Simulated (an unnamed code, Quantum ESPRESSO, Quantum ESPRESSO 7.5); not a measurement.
# Na(110), 5 layers against a metal electrode

Aim: potential against charge for Na(110), 5 layers facing a metal electrode, and the capacitance that follows.

Method: plane-wave DFT, PBE, GBRV ultrasoft pseudopotentials (geometry by the unnamed code with PAW datasets; geometry under PBE), in Quantum ESPRESSO 7.5.

**Measured values to reproduce.**

For Na (polycrystalline sample, no single face), “Anisotropic work function of elemental crystals” (2019, arxiv:1902.07811) quotes earlier work: work function, loosely compared (polycrystalline sample, no single face) 2.75 eV.

## 1. The structure

The cell holds 5 atoms: 5 Na. Cell: a = 3.663 Å, b = 3.663 Å, c = 26.964 Å, α = 90.0°, β = 90.0°, γ = 70.5°. It derives from Na. Vacuum lies along c.

## 2. Relaxation with the unnamed code

A relaxation in the unnamed code fixes the structure of this slab for the runs on it.

Contents of input.yaml:

```yaml
crystal:
  lattice:
    - [2.9910616844, -2.115, 0.0]
    - [2.9910616844, 2.115, 0.0]
    - [0.0, 0.0, 26.9642467377]
  atoms:
    - { symbol: Na, position: [0.0, 0.0, 0.2781460974] }
    - { symbol: Na, position: [0.5, 0.5, 0.3890730487] }
    - { symbol: Na, position: [0.0, 0.0, 0.5] }
    - { symbol: Na, position: [0.5, 0.5, 0.6109269513] }
    - { symbol: Na, position: [0.0, 0.0, 0.7218539026] }
kpoints:
  mp_grid: { grid: [8, 8, 1] }
hamiltonian:
  xc: pbe
scf:
  occupations: { method: fermi_dirac, width: 0.1 }
  convergence: { dr2_threshold: 1.0e-08 }
efield:
  axis: 3
  dipole_correction: true
  ramp_position: 0.97
  ramp_width: 0.04
relax:
  f_tol: 0.01
  constraints: [{ sites: [0, 1, 2] }]
output:
  write_potential: true
  write_density: true
  volumetric_format: npy
```

Run with:

```sh
$ dft run input.yaml --threads 4 --pin off --max-ram 8192MiB --backend cpu --events-out ev --progress --plain --runs-dir out
```

Numbers of over 12 decimals in the logs are rounded to 6 here.

What it wrote:

```text
Engine: dft, x86_64-unknown-linux-gnu
Pseudopotentials: kind: paw
Pseudopotential: Na, paw, valence charge 9, recommended cutoff 420 eV (normal), Na.paw
Functional definition: PBE
  parameter kappa = 0.804
  parameter beta = 0.066725
  exchange = pbe_x(kappa = kappa, mu = beta*pi^2/3)
  correlation = pbe_c(beta = beta)
Crystal: 5 atoms, lattice volume = 341.157 Å³
Basis set: ecut = 420 eV, 6633 PW (Γ), exchange–correlation on 50×50×384 points (8 copies of the dense FFT grid, shifted against one another)
Bands: 28, of which v1, the nominal top of the filled ones, is band 23 counted from 1 (22 counted from 0)
Symmetry: 4 space group operations
k-points: 21 of 64
Non-local potential: Na, projectors of the file, l = 0: 3, l = 1: 2, l = 2: 1
PAW form: soft (Blöchl's): semilocal exchange-correlation on the pseudo side does not see the compensation charge
PAW one-centre angular grid: Na, 110 points (default); XC on 64 Gauss nodes
Initial density: superposition of atomic densities (neutral atoms: chi_scale 0, normalization atom), corrected by the library's trained network
Initial wavefunctions: pseudopotential atomic-orbital guess
Functional: x = pbe(κ = 0.804, μ = 0.219515), c = pbe(β = 0.066725)
SCF iter   1: F=—  HF=-7431.835170 eV  |F-HF|=—  |Δ(HF+E_count)|=         —  Δρ=2.13e-3  dr2=8.24e-1  ethr=1.77e-3  p=-0.000 e·Å  D=-2.19e-4 V/Å  ΔV_dip=0.01 eV  dr2_dipole=4.20e-5  V_vac-E_F(+/−)=3.03/3.02 eV  ⟨swp⟩=7.9  Hψ=2690  notcnv=0
efield: sawtooth ramp at fractional position 0.9700 (set: `efield.ramp_position`, or a place that a band, a saddle search or an elastic batch's reference lends), width 0.0400; the density the first Hamiltonian is built on has a dipole p = -0.000 e·Å; the dipole correction subtracts the counter field D = -2.19e-4 V/Å, which shifts the + side's vacuum level by +0.01 eV against the − side's; the planar-averaged density in the ramp window peaks in size at 2.8e-5 e/Å³
preconditioner: auto → LDOS  [metal: Δε(μ)=0.093 eV  Ē_g=3.067 eV  σ=0.100 eV  W_gap=0.22  n_scr=36 (ndim 8)  ℏωp=4.5 eV  f_vac=0.411  D(μ)=2.63/eV (n_scr^D=10)  β→1.0]
SCF iter   2: F=—  HF=-7431.782146 eV  |F-HF|=—  |Δ(HF+E_count)|=   5.30e-2  Δρ=5.94e-4  dr2=1.47e-3  ethr=1.77e-3  p=0.000 e·Å  D=1.63e-5 V/Å  ΔV_dip=-0.00 eV  dr2_dipole=1.86e-6  V_vac-E_F(+/−)=2.86/2.86 eV  ⟨swp⟩=1.6  Hψ=775  notcnv=0
SCF iter   3: F=—  HF=-7431.782412 eV  |F-HF|=—  |Δ(HF+E_count)|=   2.65e-4  Δρ=3.89e-4  dr2=5.28e-4  ethr=3.26e-6  p=0.000 e·Å  D=9.31e-6 V/Å  ΔV_dip=-0.00 eV  dr2_dipole=1.15e-7  V_vac-E_F(+/−)=2.86/2.86 eV  ⟨swp⟩=2.0  Hψ=1078  notcnv=0
SCF iter   4: F=—  HF=-7431.782248 eV  |F-HF|=—  |Δ(HF+E_count)|=   1.64e-4  Δρ=9.40e-5  dr2=3.50e-5  ethr=1.17e-6  p=0.000 e·Å  D=1.34e-5 V/Å  ΔV_dip=-0.00 eV  dr2_dipole=9.76e-11  V_vac-E_F(+/−)=2.86/2.86 eV  ⟨swp⟩=2.0  Hψ=1008  notcnv=0
SCF iter   5: F=—  HF=-7431.782240 eV  |F-HF|=—  |Δ(HF+E_count)|=   7.45e-6  Δρ=1.62e-5  dr2=3.21e-6  ethr=7.79e-8  p=0.000 e·Å  D=1.49e-5 V/Å  ΔV_dip=-0.00 eV  dr2_dipole=3.42e-10  V_vac-E_F(+/−)=2.86/2.86 eV  ⟨swp⟩=2.0  Hψ=985  notcnv=0
SCF iter   6: F=—  HF=-7431.782302 eV  |F-HF|=—  |Δ(HF+E_count)|=   6.15e-5  Δρ=2.45e-6  dr2=1.06e-7  ethr=7.13e-9  p=0.000 e·Å  D=1.55e-5 V/Å  ΔV_dip=-0.00 eV  dr2_dipole=1.04e-11  V_vac-E_F(+/−)=2.86/2.86 eV  ⟨swp⟩=1.9  Hψ=653  notcnv=0
SCF iter   7: F=-7431.782302 eV  HF=-7431.782302 eV  |F-HF|=8.04e-9  |Δ(HF+E_count)|=   2.87e-8  Δρ=8.94e-7  dr2=8.34e-9  ethr=2.22e-11  p=0.000 e·Å  D=1.55e-5 V/Å  ΔV_dip=-0.00 eV  dr2_dipole=9.92e-12  V_vac-E_F(+/−)=2.86/2.86 eV  ⟨swp⟩=7.8  Hψ=3195  notcnv=0
SCF 1 converged in 7 iterations: F = -7431.782302 eV  dr2 = 8.34e-9
  greatest PAW one-centre occupation: 0.999 electrons in one spin orbital (limit 2), on the Na atom at site 4 (counted from 0), in its partial waves of l = 0
relax step   1: F+E_penalty+E_count = -7431.78230189 eV  Δ(F+E_penalty+E_count) = +0.000e0 eV  max|allowed force component| = 2.476e-2 eV/Å  Δτ_max = 0.0000 Å  (7 SCF iters, accepted)
Initial density: handed on by an earlier stage of this run
Initial wavefunctions: those handed on with the density
iter 1 solved again at ethr=1.03e-6 eV; its pass at ethr=3.10e-3 eV (dr2=4.62e-4 eV) is discarded
SCF iter   1: F=—  HF=-7431.782768 eV  |F-HF|=—  |Δ(HF+E_count)|=         —  Δρ=7.06e-5  dr2=3.85e-4  ethr=1.03e-6  p=0.000 e·Å  D=1.34e-5 V/Å  ΔV_dip=-0.00 eV  dr2_dipole=1.91e-5  V_vac-E_F(+/−)=2.86/2.86 eV  ⟨swp⟩=2.0  Hψ=1873  notcnv=0
efield: sawtooth ramp at fractional position 0.9700 (set: `efield.ramp_position`, or a place that a band, a saddle search or an elastic batch's reference lends), width 0.0400; the density the first Hamiltonian is built on has a dipole p = 0.000 e·Å; the dipole correction subtracts the counter field D = 1.34e-5 V/Å, which shifts the + side's vacuum level by -0.00 eV against the − side's; the planar-averaged density in the ramp window peaks in size at 1.9e-5 e/Å³
preconditioner: auto → LDOS  [metal: Δε(μ)=0.030 eV  Ē_g=3.000 eV  σ=0.100 eV  W_gap=0.07  n_scr=36 (ndim 8)  ℏωp=4.5 eV  f_vac=0.412  D(μ)=2.69/eV (n_scr^D=10)  β→1.0]
SCF iter   2: F=—  HF=-7431.782737 eV  |F-HF|=—  |Δ(HF+E_count)|=   3.10e-5  Δρ=1.71e-5  dr2=4.26e-6  ethr=8.56e-7  p=0.000 e·Å  D=1.78e-4 V/Å  ΔV_dip=-0.00 eV  dr2_dipole=1.59e-8  V_vac-E_F(+/−)=2.85/2.86 eV  ⟨swp⟩=1.2  Hψ=592  notcnv=0
SCF iter   3: F=—  HF=-7431.782784 eV  |F-HF|=—  |Δ(HF+E_count)|=   4.76e-5  Δρ=5.86e-6  dr2=4.66e-7  ethr=9.46e-9  p=0.000 e·Å  D=1.28e-4 V/Å  ΔV_dip=-0.00 eV  dr2_dipole=5.93e-9  V_vac-E_F(+/−)=2.85/2.85 eV  ⟨swp⟩=1.8  Hψ=646  notcnv=0
SCF iter   4: F=—  HF=-7431.782784 eV  |F-HF|=—  |Δ(HF+E_count)|=   1.72e-8  Δρ=3.51e-6  dr2=3.95e-8  ethr=1.04e-9  p=0.000 e·Å  D=1.13e-4 V/Å  ΔV_dip=-0.00 eV  dr2_dipole=3.69e-9  V_vac-E_F(+/−)=2.85/2.85 eV  ⟨swp⟩=2.0  Hψ=1004  notcnv=0
SCF iter   5: F=-7431.782784 eV  HF=-7431.782784 eV  |F-HF|=1.02e-8  |Δ(HF+E_count)|=   1.84e-9  Δρ=1.06e-6  dr2=8.99e-9  ethr=2.22e-11  p=0.000 e·Å  D=1.01e-4 V/Å  ΔV_dip=-0.00 eV  dr2_dipole=1.31e-9  V_vac-E_F(+/−)=2.85/2.85 eV  ⟨swp⟩=7.5  Hψ=3303  notcnv=0
SCF 2 converged in 5 iterations: F = -7431.782784 eV  dr2 = 8.99e-9
relax step   2: F+E_penalty+E_count = -7431.78278437 eV  Δ(F+E_penalty+E_count) = -4.825e-4 eV  max|allowed force component| = 2.088e-2 eV/Å  Δτ_max = 0.0241 Å  (5 SCF iters, accepted)
SCF iter   1: F=—  HF=-7431.783765 eV  |F-HF|=—  |Δ(HF+E_count)|=         —  Δρ=2.35e-4  dr2=6.72e-3  ethr=7.08e-5  p=0.000 e·Å  D=9.95e-5 V/Å  ΔV_dip=-0.00 eV  dr2_dipole=3.68e-3  V_vac-E_F(+/−)=2.85/2.86 eV  ⟨swp⟩=3.4  Hψ=1308  notcnv=0
efield: sawtooth ramp at fractional position 0.9700 (set: `efield.ramp_position`, or a place that a band, a saddle search or an elastic batch's reference lends), width 0.0400; the density the first Hamiltonian is built on has a dipole p = 0.000 e·Å; the dipole correction subtracts the counter field D = 9.95e-5 V/Å, which shifts the + side's vacuum level by -0.00 eV against the − side's; the planar-averaged density in the ramp window peaks in size at 2.1e-5 e/Å³
preconditioner: auto → LDOS  [metal: Δε(μ)=0.003 eV  Ē_g=3.021 eV  σ=0.100 eV  W_gap=0.01  n_scr=36 (ndim 8)  ℏωp=4.5 eV  f_vac=0.416  D(μ)=2.71/eV (n_scr^D=10)  β→1.0]
SCF iter   2: F=—  HF=-7431.783760 eV  |F-HF|=—  |Δ(HF+E_count)|=   4.69e-6  Δρ=1.08e-4  dr2=3.40e-3  ethr=1.49e-5  p=0.003 e·Å  D=1.37e-3 V/Å  ΔV_dip=-0.04 eV  dr2_dipole=2.80e-3  V_vac-E_F(+/−)=2.82/2.86 eV  ⟨swp⟩=1.1  Hψ=758  notcnv=0
SCF iter   3: F=—  HF=-7431.783671 eV  |F-HF|=—  |Δ(HF+E_count)|=   8.93e-5  Δρ=4.23e-5  dr2=3.48e-4  ethr=7.56e-6  p=0.001 e·Å  D=7.78e-4 V/Å  ΔV_dip=-0.02 eV  dr2_dipole=2.68e-4  V_vac-E_F(+/−)=2.83/2.86 eV  ⟨swp⟩=1.0  Hψ=588  notcnv=0
SCF iter   4: F=—  HF=-7431.783666 eV  |F-HF|=—  |Δ(HF+E_count)|=   4.47e-6  Δρ=1.17e-5  dr2=2.13e-5  ethr=7.74e-7  p=0.001 e·Å  D=3.83e-4 V/Å  ΔV_dip=-0.01 eV  dr2_dipole=1.67e-5  V_vac-E_F(+/−)=2.84/2.85 eV  ⟨swp⟩=1.0  Hψ=588  notcnv=0
SCF iter   5: F=—  HF=-7431.783625 eV  |F-HF|=—  |Δ(HF+E_count)|=   4.13e-5  Δρ=6.27e-6  dr2=1.54e-6  ethr=4.74e-8  p=0.001 e·Å  D=3.91e-4 V/Å  ΔV_dip=-0.01 eV  dr2_dipole=1.08e-6  V_vac-E_F(+/−)=2.84/2.85 eV  ⟨swp⟩=1.0  Hψ=588  notcnv=0
SCF iter   6: F=—  HF=-7431.783687 eV  |F-HF|=—  |Δ(HF+E_count)|=   6.21e-5  Δρ=2.16e-6  dr2=2.65e-8  ethr=3.42e-9  p=0.001 e·Å  D=3.87e-4 V/Å  ΔV_dip=-0.01 eV  dr2_dipole=2.26e-8  V_vac-E_F(+/−)=2.84/2.85 eV  ⟨swp⟩=2.0  Hψ=675  notcnv=0
SCF iter   7: F=-7431.783687 eV  HF=-7431.783687 eV  |F-HF|=2.00e-8  |Δ(HF+E_count)|=  9.24e-10  Δρ=2.70e-7  dr2=9.58e-9  ethr=2.22e-11  p=0.001 e·Å  D=3.78e-4 V/Å  ΔV_dip=-0.01 eV  dr2_dipole=1.21e-8  V_vac-E_F(+/−)=2.84/2.85 eV  ⟨swp⟩=7.9  Hψ=3161  notcnv=0
SCF 3 converged in 7 iterations: F = -7431.783687 eV  dr2 = 9.58e-9
relax step   3: F+E_penalty+E_count = -7431.78368690 eV  Δ(F+E_penalty+E_count) = -9.025e-4 eV  max|allowed force component| = 4.892e-3 eV/Å  Δτ_max = 0.0729 Å  (7 SCF iters, accepted)
SCF iter   1: F=—  HF=-7431.783793 eV  |F-HF|=—  |Δ(HF+E_count)|=         —  Δρ=1.29e-4  dr2=1.92e-3  ethr=5.72e-5  p=0.001 e·Å  D=3.80e-4 V/Å  ΔV_dip=-0.01 eV  dr2_dipole=7.69e-4  V_vac-E_F(+/−)=2.84/2.85 eV  ⟨swp⟩=3.1  Hψ=1204  notcnv=0
efield: sawtooth ramp at fractional position 0.9700 (set: `efield.ramp_position`, or a place that a band, a saddle search or an elastic batch's reference lends), width 0.0400; the density the first Hamiltonian is built on has a dipole p = 0.001 e·Å; the dipole correction subtracts the counter field D = 3.80e-4 V/Å, which shifts the + side's vacuum level by -0.01 eV against the − side's; the planar-averaged density in the ramp window peaks in size at 1.8e-5 e/Å³
preconditioner: auto → LDOS  [metal: Δε(μ)=0.007 eV  Ē_g=3.017 eV  σ=0.100 eV  W_gap=0.02  n_scr=36 (ndim 8)  ℏωp=4.5 eV  f_vac=0.417  D(μ)=2.71/eV (n_scr^D=10)  β→1.0]
SCF iter   2: F=—  HF=-7431.783748 eV  |F-HF|=—  |Δ(HF+E_count)|=   4.48e-5  Δρ=4.56e-5  dr2=4.45e-4  ethr=4.27e-6  p=0.002 e·Å  D=8.32e-4 V/Å  ΔV_dip=-0.02 eV  dr2_dipole=3.30e-4  V_vac-E_F(+/−)=2.83/2.85 eV  ⟨swp⟩=1.0  Hψ=757  notcnv=0
SCF iter   3: F=—  HF=-7431.783735 eV  |F-HF|=—  |Δ(HF+E_count)|=   1.32e-5  Δρ=1.45e-5  dr2=1.40e-5  ethr=9.88e-7  p=0.001 e·Å  D=5.98e-4 V/Å  ΔV_dip=-0.02 eV  dr2_dipole=8.44e-6  V_vac-E_F(+/−)=2.83/2.85 eV  ⟨swp⟩=1.0  Hψ=588  notcnv=0
SCF iter   4: F=—  HF=-7431.783723 eV  |F-HF|=—  |Δ(HF+E_count)|=   1.24e-5  Δρ=6.49e-6  dr2=4.94e-7  ethr=3.10e-8  p=0.001 e·Å  D=4.93e-4 V/Å  ΔV_dip=-0.01 eV  dr2_dipole=2.25e-7  V_vac-E_F(+/−)=2.84/2.85 eV  ⟨swp⟩=1.7  Hψ=606  notcnv=0
SCF iter   5: F=—  HF=-7431.783786 eV  |F-HF|=—  |Δ(HF+E_count)|=   6.28e-5  Δρ=4.35e-6  dr2=8.23e-8  ethr=1.10e-9  p=0.001 e·Å  D=4.75e-4 V/Å  ΔV_dip=-0.01 eV  dr2_dipole=1.72e-8  V_vac-E_F(+/−)=2.84/2.85 eV  ⟨swp⟩=2.0  Hψ=996  notcnv=0
SCF iter   6: F=-7431.783786 eV  HF=-7431.783786 eV  |F-HF|=9.07e-9  |Δ(HF+E_count)|=   1.08e-8  Δρ=3.21e-7  dr2=4.52e-9  ethr=2.22e-11  p=0.001 e·Å  D=4.63e-4 V/Å  ΔV_dip=-0.01 eV  dr2_dipole=6.19e-9  V_vac-E_F(+/−)=2.84/2.85 eV  ⟨swp⟩=5.7  Hψ=3324  notcnv=0
SCF 4 converged in 6 iterations: F = -7431.783786 eV  dr2 = 4.52e-9
relax step   4: F+E_penalty+E_count = -7431.78378551 eV  Δ(F+E_penalty+E_count) = -9.861e-5 eV  max|allowed force component| = 3.538e-3 eV/Å  Δτ_max = 0.0391 Å  (6 SCF iters, accepted)
NSCF: frozen V_eff on 21 k-points
the band table was solved once a step of the walk had ended and its energy, with any forces and stress, was formed, with the checks that follow a solve (3146 applications of the Hamiltonian). They found nothing against the state; the energy, forces and stress were not computed again (output.eigenvalues in the input reference)
WARN: The output density's exchange-correlation potential varies sharply where the density is thin. Do not read a vacuum level from v_tot or v_xc, or from such a field of the output density. On a cell that repeats whose density bears no net charge and no dipole along the vacuum's axis use v_es (v_loc + v_h of the components); under efield.dipole_correction with no amplitude use v_es + v_field, which holds any externa [...]
SCF converged after 6 iterations
Free energy (F): -7431.783786 eV
Harris-Foulkes:  -7431.783786 eV  (|F-HF|=9.07e-9)
Internal energy: -7431.695655 eV  (E = F + TS)
E sigma→0 (E₀):  -7431.739720 eV
Entropy (-TS):   -0.088130 eV (-17.626 meV/atom)
Fermi energy:    -0.274807 eV
Dipole field:    D = 0.000382 V/Å  (p = 0.000719 e·Å, saw-weighted, corrected)
Work function:   Φ+ = 2.8383 eV   Φ− = 2.8487 eV
Levels:          The Fermi level and band energies are counted from a zero that moves with the ramp; work functions are not
--- Per-component energies (eV) ---
  E_band       = -1300.593672
  E_kinetic    = 600.363981
  E_local      = -21059.705043  (includes V_loc(G=0)·N_el)
  E_nonlocal   = 575.424571
  E_hartree    = 9514.328332
  E_xc         = -191.188428
  E_vxc        = -245.626134  (∫ρ·V_xc dr)
  E_paw        = -1315.847306  (= ΣΔE_a)
  E_vpaw       = -199.704453  (= ΣTr[D̂ρ^β])
  E_aug_tail   = -0.000152  (compensation charges beyond the density's cutoff)
  E_efield     = 0.000000  (sawtooth field / dipole correction)
  E_vefield    = -0.003944  (∫n·V_field dr)
  E_ewald      = 4444.928389
  E_smearing   = -0.088130  (= −TS)
  E_closure    = -0.000000  (closes the sum)
  Σ components = -7431.783786   (vs F -7431.783786, Δ=0.00e0)
--- Forces (eV/Å), atoms counted from 1 ---
  atom   1  Na     0.00000000     0.00000000     0.02513860
  atom   2  Na     0.00000000     0.00000000    -0.00551169
  atom   3  Na     0.00000000     0.00000000    -0.02216128
  atom   4  Na     0.00000000     0.00000000     0.00353803
  atom   5  Na     0.00000000     0.00000000    -0.00099565
  max |Σ_I F_I| component: 8.02e-6 eV/Å
--- Band table (eV; the first three rows and the last of 21) ---
  k-point 0: bands = [... 19 lower, -25.1839, -3.4192, -3.0454, -2.3943, -1.5140, -0.4657, 0.4560, 1.6496, ... 1 higher]
  k-point 1: bands = [... 19 lower, -25.1855, -3.2165, -2.8438, -2.1945, -1.3165, -0.2711, 0.6416, 1.8422, ... 1 higher]
  k-point 2: bands = [... 19 lower, -25.1868, -2.6130, -2.2436, -1.5995, -0.7284, 0.3068, 1.1990, 2.3800, ... 1 higher]
  k-point 20: bands = [... 19 lower, -25.1928, 0.5456, 0.8783, 1.0134, 1.3894, 1.4746, 2.0251, 2.3067, ... 1 higher]
--- Relaxed structure (4 steps of the walk, 4 accepted, 0 SCFs on fresh bases) ---
  F+E_penalty+E_count = -7431.78378551 eV   max|allowed force component| = 3.538e-3 eV/Å
  atoms:
    - { symbol: Na, position: [0.0, 0.0, 0.2781460974] }
    - { symbol: Na, position: [0.500000, 0.500000, 0.3890730487] }
    - { symbol: Na, position: [0.0, 0.0, 0.5] }
    - { symbol: Na, position: [0.500000, 0.500000, 0.608565] }
    - { symbol: Na, position: [0.0, 0.0, 0.716809] }
```

The job ended after 9.1 s (4 threads of Intel Xeon Platinum 8375C at 2.90GHz (Ice Lake), shared host; peak memory 0.66 GiB; 34 s of CPU time).

Relaxation path:

```csv
step,energy less that of the first step (eV),largest force component (eV/Å)
1,0.0000,0.0248
2,-0.0005,0.0209
3,-0.0014,0.0049
4,-0.0015,0.0035
```

The atoms that moved most (Å):

```csv
atom,dx,dy,dz,length
Na5,0.000,0.000,-0.136,0.136
Na4,0.000,0.000,-0.064,0.064
```

Final coordinates:

```cif
data_structure
_symmetry_space_group_name_H-M 'P 1'
_symmetry_Int_Tables_number 1
_cell_length_a 3.6633
_cell_length_b 3.6633
_cell_length_c 26.9642
_cell_angle_alpha 90.000
_cell_angle_beta 90.000
_cell_angle_gamma 70.529
_cell_volume 341.16
loop_
_atom_site_label
_atom_site_type_symbol
_atom_site_fract_x
_atom_site_fract_y
_atom_site_fract_z
_atom_site_occupancy
Na1 Na 0.00000 0.00000 0.27815 1
Na2 Na 0.50000 0.50000 0.38907 1
Na3 Na 0.00000 0.00000 0.50000 1
Na4 Na 0.50000 0.50000 0.60856 1
Na5 Na 0.00000 0.00000 0.71681 1
```

 Held were the atoms numbered 1, 2 and 3; the forces quoted are those on the free ones.

This step gave:

| Quantity | Value |
| --- | --- |
| free energy | -7431.7838 eV |
| energy at zero smearing | -7431.7397 eV |
| smearing term TS | 0.08813 eV |
| Fermi energy | -0.2748 eV |
| symmetry operations | 4 |
| work function of the upper face | 2.838 eV |
| work function of the lower face | 2.849 eV |
| dipole along the normal | 7.19e-4 e·Å |

(Continued in part 2 of 5.)

[Logs are printed without paths, hosts, clocks, repeated set-up lines and the standing remarks that a program may print on its own settings, such as how far it seeks lower states.]

[Hosts, paths, dates, database ids (printed as entryN), source tags and the programs' standing remarks are cut or masked in the printed files.]

[Maps of the electrostatic potential energy from the unnamed code leave out the sawtooth potential of an applied field or a dipole correction, so their vacuum need not be flat; planar profiles and work functions include it.]
